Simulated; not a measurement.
# V_Br in LiBr (Fm-3m), charge 0, part 2 of 2

How does the lattice of LiBr (Fm-3m) respond to V_Br at charge 0, and which states lie at the filling edge? The model is a cell of 32 host atoms with 1 Br taken out.

Plane-wave PAW DFT, PBE; relaxation and single points of a defect supercell.

So far: Set-up; Relaxation, PBE.

## Step 3: Single point

Level of this step: plane-wave PAW DFT, PBE; single point of a neutral defect supercell on the structure relaxed with PBE.

This run also reports how far each state near the gap is spread, and the spin density at the nuclei.

q0_M1.point/input.yaml reads:

```yaml
crystal:
  checkpoint: "../q0_M1.relax_smeared.run"
  host: checkpoint
basis:
  ecutwfc: 420
  xc_grid: 2
hamiltonian:
  xc: pbe
kpoints:
  mp_grid: { grid: [1, 1, 1] }
magnetization:
  spin_polarized: true
  initial_magnetization: 1
  spin_locking: { lock_magnetization: hard }
scf:
  occupations: { method: fermi_dirac, width: 0.01 }
  max_iter: 100
output:
  forces: true
  eigenvalues: true
  charged_corrections:
    epsilon: 3.56
    static_epsilon: 12.63
    defect_position: [0.5, 0.5, 0.5]
  eigenstates: { localisation: true }
  populations: true
  efg: {}
  band_densities: [{ bands: [v1, v1] }, { bands: [c1, c1] }]
  write_density: true
  write_potential: true
  volumetric_format: npy
checkpoint:
  read: "../q0_M1.relax_smeared.run"
  write: "../q0_M1.point.run"
  compress: false
  write_wavefunctions: false
  write_every: 100000
```

Command:

```sh
> dft run input.yaml --threads 4 --pin off --max-ram 7536MiB --backend cpu --events-out ev --progress --plain --runs-dir out
```

Numbers of over 12 decimals in the logs are rounded to 6 here.

What it wrote:

```text
[...]
crystal.checkpoint: the structure is that of <dir>, a `relax` run, at its step 3: its result, under pbe at a charge of 0 e; 31 atoms read, 0 with a starting moment; crystal.structure_sha256 for this input is
[...]
Crystal: 31 atoms, lattice volume = 668.729 Å³
Basis set: ecut = 420 eV, 13067 PW (Γ), exchange–correlation on 128×128×128 points (8 copies of the dense FFT grid, shifted against one another)
Bands: 108, of which v1, the nominal top of the filled ones, is band 77 counted from 1 (76 counted from 0)
Symmetry: 1 space group operations
[...]
k-points: 1
[...]
Stability of the state it starts from, as read at its close in the collinear treatment: not read negative (Ritz values of 1 − χ₀K, real part plus size of imaginary part, from 1.0 to 1.1, by its mixing steps under no symmetry); [...]
Starting moments: Σ|m| = 1 μB on 31 of 31 sites; this step starts from the density that it was given
[...]
SCF iter   1: F=—  HF=-45067.998779 eV  |F-HF|=—  |Δ(HF+E_count)|=         —  Δρ=3.16e-7 (↑3.16e-7 ↓3.12e-7)  dr2=3.69e-9  dr2_m=9.04e-11  M=1.000 μB ∫|m|=1.039 μB  β_m=0.30  ethr=7.64e-12  ⟨swp⟩=5.5  Hψ=528  notcnv=0
[...]
SCF iter   2: F=-45067.998779 eV  HF=-45067.998779 eV  |F-HF|=4.44e-10  |Δ(HF+E_count)|=  5.09e-11  Δρ=2.38e-7 (↑2.38e-7 ↓2.28e-7)  dr2=2.02e-9  dr2_m=5.07e-11  M=1.000 μB ∫|m|=1.039 μB  ethr=2.41e-12  ⟨swp⟩=6.0  Hψ=895  notcnv=0
SCF 1 converged in 2 iterations: F = -45067.998779 eV  dr2 = 2.02e-9
[...]
SCF converged after 2 iterations
[...]
Magnetization: 1.0000 μB (77.0000 up, 76.0000 down)
Absolute magnetization: 1.0416 μB (∫|ρ↑−ρ↓|, with the PAW one-centre terms)
[...]
Per-site moments (μB) at R_I (Å): [(0.000388975, 1.135160), (0.0072473, 1.135763), (0.000388223, 1.133517), [... 28 left out ...]
Free energy (F): -45067.998779 eV
[...]
Internal energy: -45067.998779 eV  (E = F + TS)
E sigma→0 (E₀):  -45067.998779 eV
Fermi energy:    5.510736 (↑ 6.083716, ↓ 3.727765) eV
[...]
--- Forces (eV/Å), atoms counted from 1 ---
  atom   1  Li    -0.00012423     0.00303355     0.00263646
  atom   2  Li    -0.00140113    -0.00119230     0.00116658
  [... 3 atoms left out ...]
  atom   6  Li    -0.00173998    -0.00131370     0.00046437
  atom   7  Li     0.00292995    -0.00101863    -0.00008182
  [... 2 atoms left out ...]
  atom  10  Li     0.00732735    -0.00116139    -0.00023801
  [... 1 atom left out ...]
  atom  12  Li    -0.00041976     0.00212849     0.00044244
  [... 2 atoms left out ...]
  atom  15  Li    -0.00239772    -0.00084242    -0.00090423
  atom  16  Li     0.00031328    -0.00145487     0.00042979
  [... 3 atoms left out ...]
  atom  20  Br     0.00214625     0.00022396     0.00384976
  [... 1 atom left out ...]
  atom  22  Br    -0.00218674     0.00050908     0.00158700
  [... 6 atoms left out ...]
  atom  29  Br    -0.00208704     0.00204855    -0.00222094
  atom  30  Br    -0.00265833    -0.00255988    -0.00029068
  [... 1 atom left out ...]
  max |Σ_I F_I| component: 2.47e-6 eV/Å
--- PAW observables at the nuclei: V_zz in 10²¹ V/m², potentials from the cell's mean, atoms counted from 1 ---
  [... 10 lines on atoms farther from the defect left out ...]
  atom   6  Li V_zz =    +0.019537   η = 0.0079   by run symmetry: allowed
            electrostatic potential = -165.299521 V   contact ρ = 94.284014 e/Å³   contact ρ_s (e/Å³): all electrons +0.077868, valence +0.072870
  atom   7  Li V_zz =    +0.021301   η = 0.0673   by run symmetry: allowed
[...]
atom  10  Li V_zz =    +0.019649   η = 0.0474   by run symmetry: allowed
[...]
atom  12  Li V_zz =    +0.020722   η = 0.0096   by run symmetry: allowed
[...]
atom  15  Li V_zz =    +0.021591   η = 0.0194   by run symmetry: allowed
[...]
atom  16  Li V_zz =    +0.021884   η = 0.0383   by run symmetry: allowed
[...]
atom  20  Br V_zz =    +1.739419   η = 0.3469   by run symmetry: allowed
[...]
atom  22  Br V_zz =    +1.707148   η = 0.3498   by run symmetry: allowed
[...]
atom  29  Br V_zz =    +1.639354   η = 0.3042   by run symmetry: allowed
[...]
atom  30  Br V_zz =    +1.699910   η = 0.3316   by run symmetry: allowed
[...]
--- Band table (eV) ---
[...]
--- Löwdin populations: 31 sites ---
  site symbol       q [e]    m [muB]
     0     Li      2.3922     0.0017
     1     Li      2.3912     0.0038
  [... 3 atoms left out ...]
     5     Li      2.4524     0.1027
     6     Li      2.4525     0.1029
  [... 2 atoms left out ...]
     9     Li      2.4507     0.0997
  [... 1 atom left out ...]
    11     Li      2.4527     0.1030
  [... 2 atoms left out ...]
    14     Li      2.4519     0.1017
    15     Li      2.4517     0.1015
  [... 3 atoms left out ...]
    19     Br      7.5483     0.0115
  [... 1 atom left out ...]
    21     Br      7.5484     0.0115
  [... 6 atoms left out ...]
    28     Br      7.5483     0.0114
    29     Br      7.5483     0.0114
  [... 1 atom left out ...]
  spilling = 0.007314 (of n_electrons = 153.000000)
--- Band densities, each state counted as filled ---
  window                                       electrons  max residual (eV)  cut levels
  bands: [v1, v1]                    1.000000 + 1.000000             1.5e-4           0
  bands: [c1, c1]                    1.000000 + 1.000000             1.2e-4           0
```

Elapsed: 4.1 s, on 4 threads of Intel Xeon 6975P-C (Granite Rapids), shared host; peak memory 0.85 GiB.

From eigenstates.tsv, first k-point; energies on the run's zero. The participation number counts the atoms that a state is spread over, of 31; bands count from 0.

| spin | band | energy (eV) | occupation | participation | largest share on | share |
| --- | --- | --- | --- | --- | --- | --- |
| down | 70 | 1.353 | 1.00 | 7.4 | Br24 | 0.18 |
| down | 71 | 1.362 | 1.00 | 12.7 | Br18 | 0.11 |
| down | 72 | 1.363 | 1.00 | 12.7 | Br22 | 0.11 |
| down | 73 | 1.566 | 1.00 | 16.8 | Br25 | 0.11 |
| down | 74 | 1.567 | 1.00 | 16.6 | Br19 | 0.11 |
| down | 75 | 1.567 | 1.00 | 16.6 | Br17 | 0.11 |
| down | 76 | 5.878 | 0.00 | 17.1 | Li7 | 0.09 |
| down | 77 | 7.245 | 0.00 | 21.9 | Li1 | 0.07 |
| down | 78 | 7.959 | 0.00 | 21.4 | Li1 | 0.09 |
| down | 79 | 7.992 | 0.00 | 15.8 | Li13 | 0.10 |
| down | 80 | 7.994 | 0.00 | 15.0 | Li2 | 0.13 |
| up | 71 | 1.351 | 1.00 | 12.8 | Br18 | 0.11 |
| up | 72 | 1.352 | 1.00 | 12.8 | Br29 | 0.12 |
| up | 73 | 1.561 | 1.00 | 16.7 | Br25 | 0.12 |
| up | 74 | 1.562 | 1.00 | 16.5 | Br19 | 0.11 |
| up | 75 | 1.562 | 1.00 | 16.5 | Br17 | 0.11 |
| up | 76 | 5.144 | 1.00 | 11.8 | Li7 | 0.12 |
| up | 77 | 7.024 | 0.00 | 26.3 | Li1 | 0.06 |
| up | 78 | 7.935 | 0.00 | 19.6 | Li9 | 0.10 |
| up | 79 | 7.951 | 0.00 | 15.0 | Li6 | 0.19 |
| up | 80 | 7.953 | 0.00 | 16.8 | Li10 | 0.15 |
| up | 81 | 7.954 | 0.00 | 16.5 | Li7 | 0.17 |

Under PBE at the zone centre alone, the highest filled state is spin up, spread over 12 of 31 atoms, and the lowest empty one, 0.73 eV above it, is spin down, spread over 17 of 31 atoms.

Valence electrons by atom (Löwdin), nearest atoms first, with the excess over far atoms of the same element, which can also hold differences between inequivalent host sites (the log counts sites from 0):

| atom | distance from the centre (Å) | electrons | excess |
| --- | --- | --- | --- |
| Li16 | 2.78 | 2.452 | 0.060 |
| Li15 | 2.78 | 2.452 | 0.060 |
| Li7 | 2.78 | 2.453 | 0.061 |
| Li12 | 2.79 | 2.453 | 0.061 |
| Li10 | 2.79 | 2.451 | 0.059 |
| Li6 | 2.79 | 2.452 | 0.061 |
| Br20 | 3.85 | 7.548 | -0.006 |
| Br30 | 3.85 | 7.548 | -0.006 |

The atoms' spheres hold 0.23 of the 1 μB, none over 0.03 μB.

Isotropic hyperfine couplings from the contact spin densities (Fermi contact term with core polarisation, no dipolar part), the largest:

| atom | isotope | distance from the centre (Å) | contact spin density (e/Å³) | A (MHz) |
| --- | --- | --- | --- | --- |
| Br23 | 79Br | 3.88 | 1.24 | 207.3 |
| Br24 | 79Br | 3.88 | 1.24 | 207.1 |
| Br31 | 79Br | 3.87 | 1.24 | 207.1 |
| Br28 | 79Br | 3.87 | 1.24 | 206.8 |
| Br18 | 79Br | 3.88 | 1.24 | 206.4 |
| Br27 | 79Br | 3.86 | 1.24 | 206.2 |
| Br21 | 79Br | 3.87 | 1.24 | 205.9 |
| Br20 | 79Br | 3.85 | 1.24 | 205.8 |
| Br22 | 79Br | 3.86 | 1.24 | 205.8 |
| Br26 | 79Br | 3.87 | 1.23 | 205.6 |

Spin density in the ac plane at fractional y = 0.500, through the centre, with atoms of Li and Br within 0.45 Å of it.

Ten even steps from '_' (-0.11 × 1e-2 e/Å³) to '@' (2.75 × 1e-2 e/Å³), each cell a mean:
```
______________________________________________________
______________________________________________________
______________________________________________________
______________________________________________________
________________....______________________..__________
________________....______......::::....::..__________
______________....____..::::----------::..____________
__________......____..::--==++++++++==--....__________
__________________..--==++**########++==::..__________
________________..--++**##%%%%%%%%##++==::..__________
______________..::==**%%@@@@@@@@%%##++--::..__________
____________..::--++##%%@@@@@@@@%%**==--..____________
____________..::==**##@@@@@@@@%%##**==::..____________
____________..--==**%%%%@@@@%%##**==::..______________
____________..--++**##%%%%####**==--..________________
____________..--==********++++==::..______..__________
______________::--========----::..____......__________
____________......::::::::::....____....______________
__________..::____..........________..________________
______________________________________________________
______________________________________________________
______________________________________________________
______________________________________________________
______________________________________________________
```
Columns run along a (9.5 Å), rows up along c (9.5 Å). Atoms in or near the plane, at fractional coordinates: Li at (0.00, 0.50), Li at (0.25, 0.25), Li at (0.50, 0.00), Li at (0.75, 0.75), Br at (0.00, 0.00), Br at (0.25, 0.75), Br at (0.75, 0.25).

Electrostatic potential energy in the ac plane at fractional y = 0.500, through the centre, with atoms of Li and Br within 0.45 Å of it. With pseudopotentials it is smooth inside the atoms' cores, unlike the true potential.

Values in eV, 13 rows by 16 columns, each cell a mean:
```
-44  -4   7   8   7   6   2 -15 -13   3   7   7   7   6  -9 -52
  3   7   7   5  -1   2   4   4   5   7   7   5   3   4   3  -1
  8   7   3 -33 -53 -25   5   7   8   7   5  -8 -20  -3   5   7
  7   6  -9 -58 -56 -14   6   8   8   7   2 -19 -20   1   6   8
  5   5   1 -11  -4   6   7   8   8   7   5   2   4   6   7   6
-11   0   5   7   7   8   8   8   8   8   7   7   7   7   5  -3
-26  -1   6   8   8   8   8   8   8   8   8   8   8   7   2 -22
  0   5   7   7   6   7   8   8   8   8   8   7   6   5   3  -3
  7   7   6   2  -4   2   6   8   8   8   6 -11 -30  -9   5   6
  8   7   2 -20 -27  -2   6   8   8   7  -7 -57 -61 -23   6   8
  7   6   2 -10  -6   4   7   7   7   6  -7 -39 -27   2   7   7
-13  -3   4   5   6   7   7   4   1   3   4   4   6   7   7   0
-60 -27   5   7   8   7   4 -14 -25  -3   6   7   8   7  -2 -47
```
Columns run along a (9.5 Å; values clipped at the 3rd and 97th percentile), rows up along c (9.5 Å). Atoms in or near the plane, at fractional coordinates: Li at (0.00, 0.50), Li at (0.25, 0.25), Li at (0.50, 0.00), Li at (0.75, 0.75), Br at (0.00, 0.00), Br at (0.25, 0.75), Br at (0.75, 0.25).

Valence density in the ac plane at fractional y = 0.500, through the centre, with atoms of Li and Br within 0.45 Å of it. It is the smooth field of the valence electrons, not physical close to the nuclei.

Ten steps, logarithmic in the rise over the least value, from '_' (0.0 e/Å³) to '@' (7.4 e/Å³), each cell a mean:
```
==++++--..____________::**%%**::____________..--++++==
++++--..______..........::::..______________..--==++++
--::..____..::----::::..____________________..::--====
....____::--==++++==--..__________________......::::::
______..--++++++**++--::______________--****::________
____..::++++==--++++--..____________..##@@%%--________
____..--++++==++++==::..____________::##%%**__________
____..--++++++++==--..________________::::____________
____..::--====--::..__________________________________
____....::::::....____________________________________
**++..______________________________________________==
@@##..____________________________________________==%%
%%==______________________________________________==%%
..______________________________________............--
____________________________________..::------::..____
__________________________________..--==++++++--::..__
__________..==**--______________..--++++++++++==::..__
__________++@@@@++______________::==++++::++++==::____
________..**%%##--____________..::==**++==++++--..____
..........::--..______________..::==++++++++--::______
------::..____________________..::--======--..____..::
++++==--::____________________......::::....____..--==
++++++==::______________..++**--______________..--++++
::++++==..____________..**@@@@==______________::==++==
```
Columns run along a (9.5 Å), rows up along c (9.5 Å). Atoms in or near the plane, at fractional coordinates: Li at (0.00, 0.50), Li at (0.25, 0.25), Li at (0.50, 0.00), Li at (0.75, 0.75), Br at (0.00, 0.00), Br at (0.25, 0.75), Br at (0.75, 0.25).

From the caveats of place-levels on the PBE run of this state at the zone centre alone, each cut to its opening words:

- charge 0 (1 μB): its only k-point is the zone centre, where a defect's energies can be off by tenths of an eV or more

## Step 4: Outcome

```yaml
charge: 0
total_moment: 1.00 μB, locked in the input
energy_gained_in_the_first_finished_relaxation_of_this_state_as_set_up: 0.08 eV, from the randomly displaced start
largest_displacement_from_the_ideal_sites: 0.04 Å
atoms_nearest_to_the_centre: Li 2.78, Li 2.78, Li 2.78, Li 2.79, Li 2.79, Li 2.79 Å
highest_filled_state_at_the_first_k_point: spin up, spread over 12 of 31 atoms
lowest_empty_state_at_the_first_k_point: 0.73 eV above it, spin down, spread over 17 of 31 atoms
largest_contact_hyperfine_coupling: 207 MHz (79Br, Br23)
```

**Reading.** At charge 0 the cell relaxes by 0.08 eV from its start (a figure that depends in part on that start) in its first finished relaxation; after the last one (PBE) atoms stand up to 0.04 Å from the ideal sites; at the first k-point the highest filled state is spread over 12 of 31 atoms and the lowest empty one lies 0.73 eV above it. place-levels (PBE) holds charge 0 at 1 μB. The energy fell by 0.083 eV from the randomly displaced start; against the sites as typed, Li10 ends farthest off, by 0.04 Å, once the mean shift is taken out. What this leaves open: sampling at the zone centre alone can move energies of charged and open-shell states by tenths of an eV or more in cells of this size; PBE makes the gap too small and tends to spread out bound carriers.

[Logs are printed without paths, hosts, clocks, repeated set-up lines and the standing remarks that a program may print on its own settings, such as how far it seeks lower states.]

[Hosts, paths, dates, database ids (printed as entryN), source tags and the programs' standing remarks are cut or masked in the printed files.]

[A defect's name tells the site on which it was built; relaxed atoms can leave that site.]

[For some hosts the program warned that the k-mesh of the response run may be too coarse for force constants and the static dielectric constant; such warnings are not shown here.]
